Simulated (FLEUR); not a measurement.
# GdMg: exchange couplings by hand from total energies

Can a spin model with one coupling foretell the energy of a further order of GdMg?

Program: FLEUR MaX-R8.1. Level of theory: PBE with U = 6.7 eV, J = 0.7 eV on Gd f; all-electron FLAPW, Dirac cores, scalar-relativistic bands. Results are calculated unless marked as measured.

### 1. The starting structure

Symmetry: Pm-3m, No. 221, cubic system. The conventional cell has a = 3.824 Å, b = 3.824 Å, c = 3.824 Å, α = 90.00°, β = 90.00°, γ = 90.00°. Nearest to Gd lie 8 Mg at 3.31 Å. Nearest to Mg lie 8 Gd at 3.31 Å. Farther neighbours are not listed.

Coordinates:

```xyz
2
Lattice="3.8240 0.0000 0.0000 0.0000 3.8240 0.0000 0.0000 0.0000 3.8240" Properties=species:S:1:pos:R:3 pbc="T T T"
Gd    0.0000    0.0000    0.0000
Mg    1.9120    1.9120    1.9120
```

### 2. The parallel order

All energies count from this run. The U counters the self-interaction that shrinks the moments of a localised shell.

The file n_mmp_mat seeds the f occupations with whole cubic orbitals by Hund's first rule, so that the U acts from the first pass. inpgen writes inp.xml from crystal.txt; cutoffs, mixing, functional, smearing and local orbitals are then set in the file. The k list default-1 (kpts.xml, not shown) is a Γ-centred 6×6×6 mesh; where the ranks do not divide the number of points, some are split in two of half the weight.

inp.xml

```
<?xml version="1.0" encoding="UTF-8" standalone="no"?>
<fleurInput fleurInputVersion="0.39">
   <comment>
      GdMg
   </comment>
   <calculationSetup>
      <cutoffs Kmax="3.6" Gmax="10.8" GmaxXC="10.8" numbands="0"/>
      <scfLoop itmax="130" minDistance="0.0001" maxIterBroyd="15" imix="Anderson" alpha="0.05" precondParam="0.0" spinf="2.0" sdNocoIR="T"/>
      <coreElectrons ctail="T" frcor="F" kcrel="0" coretail_lmax="0"/>
      <xcFunctional name="pbe" relativisticCorrections="F"/>
      <magnetism jspins="2"/>
      <soc l_soc="F" theta="0.0" phi="0.0" spav="F"/>
      <expertModes spex="0" secvar="F"/>
      <geometryOptimization l_f="F" forcealpha="1.0" forcemix="BFGS" epsdisp="0.00001" epsforce="0.00001"/>
      <ldaU l_linMix="F" mixParam="0.05" spinf="1.0"/>
   </calculationSetup>
   <cell>
      <bzIntegration valenceElectrons="28.0" mode="hist" fermiSmearingEnergy="0.00293995">
         <kPointListSelection listName="default-1"/>
         <xi:include xmlns:xi="http://www.w3.org/2001/XInclude" href="kpts.xml"> </xi:include>
      </bzIntegration>
      <xi:include xmlns:xi="http://www.w3.org/2001/XInclude" href="sym.xml"> </xi:include>
      <bulkLattice scale="1.0">
         <bravaisMatrix>
            <row-1>    7.2263127004703991     0.0000000000000000     0.0000000000000000</row-1>
            <row-2>    0.0000000000000000     7.2263127004703991     0.0000000000000000</row-2>
            <row-3>    0.0000000000000000     0.0000000000000000     7.2263127004703991</row-3>
         </bravaisMatrix>
      </bulkLattice>
   </cell>
   <atomSpecies>
      <species name="Gadolinium7.000" element="Gd" atomicNumber="64">
         <mtSphere radius="2.8" gridPoints="925" logIncrement="0.014"/>
         <atomicCutoffs lmax="10" lnonsphr="8"/>
         <electronConfig flipSpins="F">
            <coreConfig>(1s1/2) (2s1/2) (2p1/2) (2p3/2) (3s1/2) (3p1/2) (3p3/2) (4s1/2) (3d3/2) (3d5/2) (4p1/2) (4p3/2) (4d3/2) (4d5/2)</coreConfig>
            <valenceConfig>(5s1/2) (5p1/2) (5p3/2) (6s1/2) (4f5/2) (4f7/2) (5d3/2) (5d5/2)</valenceConfig>
            <stateOccupation state="(4f5/2)" spinUp="2.5" spinDown="0.5"/>
            <stateOccupation state="(4f7/2)" spinUp="4.0" spinDown="0.0"/>
            <stateOccupation state="(5d3/2)" spinUp="0.4" spinDown="0.0"/>
            <stateOccupation state="(5d5/2)" spinUp="0.6" spinDown="0.0"/>
         </electronConfig>
         <energyParameters s="6" p="6" d="5" f="4"/>
         <ldaU l="3" U="6.7" J="0.7" l_amf="F"/>
         <lo type="SCLO" l="0" n="5" eDeriv="0"/>
         <lo type="SCLO" l="1" n="5" eDeriv="0"/>
      </species>
      <species name="Magnesium (Mg)" element="Mg" atomicNumber="12">
         <mtSphere radius="2.8" gridPoints="925" logIncrement="0.013"/>
         <atomicCutoffs lmax="10" lnonsphr="8"/>
         <electronConfig flipSpins="F">
            <coreConfig>(1s1/2)</coreConfig>
            <valenceConfig>(2s1/2) (2p1/2) (2p3/2) (3s1/2)</valenceConfig>
         </electronConfig>
         <energyParameters s="3" p="3" d="3" f="4"/>
         <lo type="SCLO" l="0" n="2" eDeriv="0"/>
         <lo type="SCLO" l="1" n="2" eDeriv="0"/>
      </species>
   </atomSpecies>
   <atomGroups>
      <atomGroup species="Gadolinium7.000">
         <relPos label="                   1">.0000000000 .0000000000 .0000000000</relPos>
         <force calculate="T" relaxXYZ="TTT"/>
      </atomGroup>
      <atomGroup species="Magnesium (Mg)">
         <relPos label="                   2">1.000/2.000 1.000/2.000 1.000/2.000</relPos>
         <force calculate="T" relaxXYZ="TTT"/>
      </atomGroup>
   </atomGroups>
   <output dos="F" band="F" slice="F">
      <bandDOS minEnergy="-.5*Htr" maxEnergy="0.5*Htr" sigma="0.015" storeEVData="T"/>
      <plotting iplot="0" polar="F">
         <plot TwoD="T" vec1="  1.0  0.0  0.0" vec2="  0.0  1.0  0.0" vec3="  0.0  0.0  1.0" zero="  0.0  0.0  0.0" file="plot"/>
      </plotting>
      <moessbauerParams electricFieldGradient="F" isomerShift="F" coreHyperfine="F" valenceHyperfine="F"/>
   </output>
</fleurInput>
```

crystal.txt

```
GdMg
&input film=F cartesian=F /
3.82400000000  0.00000000000  0.00000000000
0.00000000000  3.82400000000  0.00000000000
0.00000000000  0.00000000000  3.82400000000
1.8897261246
1.0 1.0 1.0

2
64 0.00000000000  0.00000000000  0.00000000000 : 7.000
12 0.50000000000  0.50000000000  0.50000000000

&kpt div1=6 div2=6 div3=6 gamma=T /
```

Launch:

```sh
OMP_NUM_THREADS=1 inpgen -f crystal.txt > inpgen.log  # inp.xml is then edited as shown
OMP_NUM_THREADS=1 mpirun -n 4 fleur_MPI > fleur.log
```

The log of the run:

```text
Welcome to FLEUR        (www.flapw.de)
      MaX-Release 8.1          (www.max-centre.eu)

 ========== k-point set info ==========
 Selected k-point list: default-1
 k-point list type: mesh
 6 x 6 x 6
 Number of k points: 20

 [... set-up left out ...]
 Iteration:     1   Distance:      21.55209555 me/bohr^3
 Iteration:     2   Distance:      20.57745229 me/bohr^3
 Iteration:     3   Distance:       2.43241638 me/bohr^3
 Iteration:     4   Distance:       0.43130271 me/bohr^3
 Iteration:     5   Distance:       0.27932039 me/bohr^3
[...]
[... left out ...]
            <freeEnergy value="-11480.8979437058"/>
            <extrapolationTo0K value="-11480.8973489701"/>
         </totalEnergy>
         [... left out ...]
         <ldaUDensityMatrixConvergence>
            <distance spin="1" distance="0.000000"/>
            <distance spin="2" distance="0.000000"/>
         </ldaUDensityMatrixConvergence>
         <densityConvergence units="me/bohr^3">
            <chargeDensity spin="1" distance="0.0000159551"/>
            <chargeDensity spin="2" distance="0.0000212459"/>
            <overallChargeDensity distance="0.0000249697"/>
            <spinDensity distance="0.0000280788"/>
         </densityConvergence>
      </iteration>
```

Wall time 13 s (4 MPI ranks of Intel Xeon Platinum 8559C (Emerald Rapids), shared host); peak memory 0.28 GiB; 51 s of CPU time.

Spin moment in the muffin-tin sphere by atom:

| atom | spin moment in the muffin-tin sphere (μB) |
| --- | --- |
| Gd1 | 7.36 |
| Mg2 | 0.04 |

Read from the output:

| Item | Value |
| --- | --- |
| free energy | -312411.1484 eV |
| program's band gap on this mesh (in a metal only a level spacing) | 0.01407 eV |
| magnetization | 7.821 μB |
| final state | ferromagnetic |

After 18 cycles the largest moment stands at 7.36 μB.

### 3. The orders used for the fit

The other orders were run with the same settings, on meshes that hold the same points. Free energies are divided by the number of Gd atoms; q is in fractions of the reciprocal vectors of the first run's cell.

| order | atoms | mesh | free energy (eV) | eV per Gd | largest moment (μB) |
| --- | --- | --- | --- | --- | --- |
| F + | 2 | 6×6×6 | -312411.1484 | -312411.1484 | 7.36 |
| AF q=(0,0,1/2) +- | 4 | 6×6×3 | -624822.2816 | -312411.1408 | 7.32 |

### 4. Counting neighbours

With E = −Σ J e_i·e_j over ordered pairs of unit vectors, turning a neighbour from parallel to opposed costs 2J a Gd atom. So an order lies 2 Σ n J over the parallel one, n being the opposed neighbours in each shell.

| shell | distance (Å) | neighbours | opposed in AF q=(0,0,1/2) +- | opposed in AF q=(0,1/2,1/2) +- |
| --- | --- | --- | --- | --- |
| J1 | 3.82 | 6 | 2 | 4 |
| J2 | 5.41 | 12 | 8 | 8 |

Only J1 is kept.

### 5. Solving

```
2 × 2 × J1 = +7.6 meV    (AF q=(0,0,1/2) +-)
J1 = +1.90 meV
```

### 6. The test

The couplings now give the orders that were left out:

```
2 × 4 × (+1.90) = +15.2 meV    (AF q=(0,1/2,1/2) +-)
```

The runs themselves:

| order | atoms | mesh | free energy (eV) | eV per Gd | largest moment (μB) | over the parallel order (meV) | foretold (meV) |
| --- | --- | --- | --- | --- | --- | --- | --- |
| AF q=(0,1/2,1/2) +- | 4 | 6×3×6 | -624822.2602 | -312411.1301 | 7.33 | +18.3 | +15.2 |

### 7. One more shell

One try is to add the next shell, though changing moments can also cause the miss. Both differences then fix both couplings, and no order is left for a test.

```
2 × 2 × J1 + 2 × 8 × J2 = +7.6 meV    (AF q=(0,0,1/2) +-)
2 × 4 × J1 + 2 × 8 × J2 = +18.3 meV    (AF q=(0,1/2,1/2) +-)
J1 = +2.68 meV
J2 = -0.19 meV
```

### 8. Results

| Item | Value |
| --- | --- |
| effective coupling of the reversed pairs, counted on J1 (Gd–Gd at 3.82 Å) | 1.9 meV |
| largest miss on the orders left out | 3.1 meV |
| J1 with two shells | 2.68 meV |
| J2 with two shells | -0.19 meV |

In words: The model misses the order left out by 3.1 meV, 17 % of the largest distance from the parallel order, so it holds only roughly. With the next shell added the couplings are J1 = +2.68 and J2 = -0.19 meV, untested. The largest moments of the orders differ by 0.54 % of the greatest. One difference fixes one number: it sums all reversed shells and need not be the coupling of the nearest one, even in sign. The f shell is half filled, so the spin-only picture is fair.

[Logs and program files are shortened in this print: banners, set-up blocks, solver, clock and traceback lines can be left out without a mark of their own.]

[Logs are printed without paths, hosts, clocks, repeated set-up lines and the standing remarks that a program may print on its own settings, such as how far it seeks lower states.]

[Hosts, paths, dates, database ids (printed as entryN), source tags and the programs' standing remarks are cut or masked in the printed files.]

[Where a cell is said to come from a database of computed structures, the database is the Materials Project.]
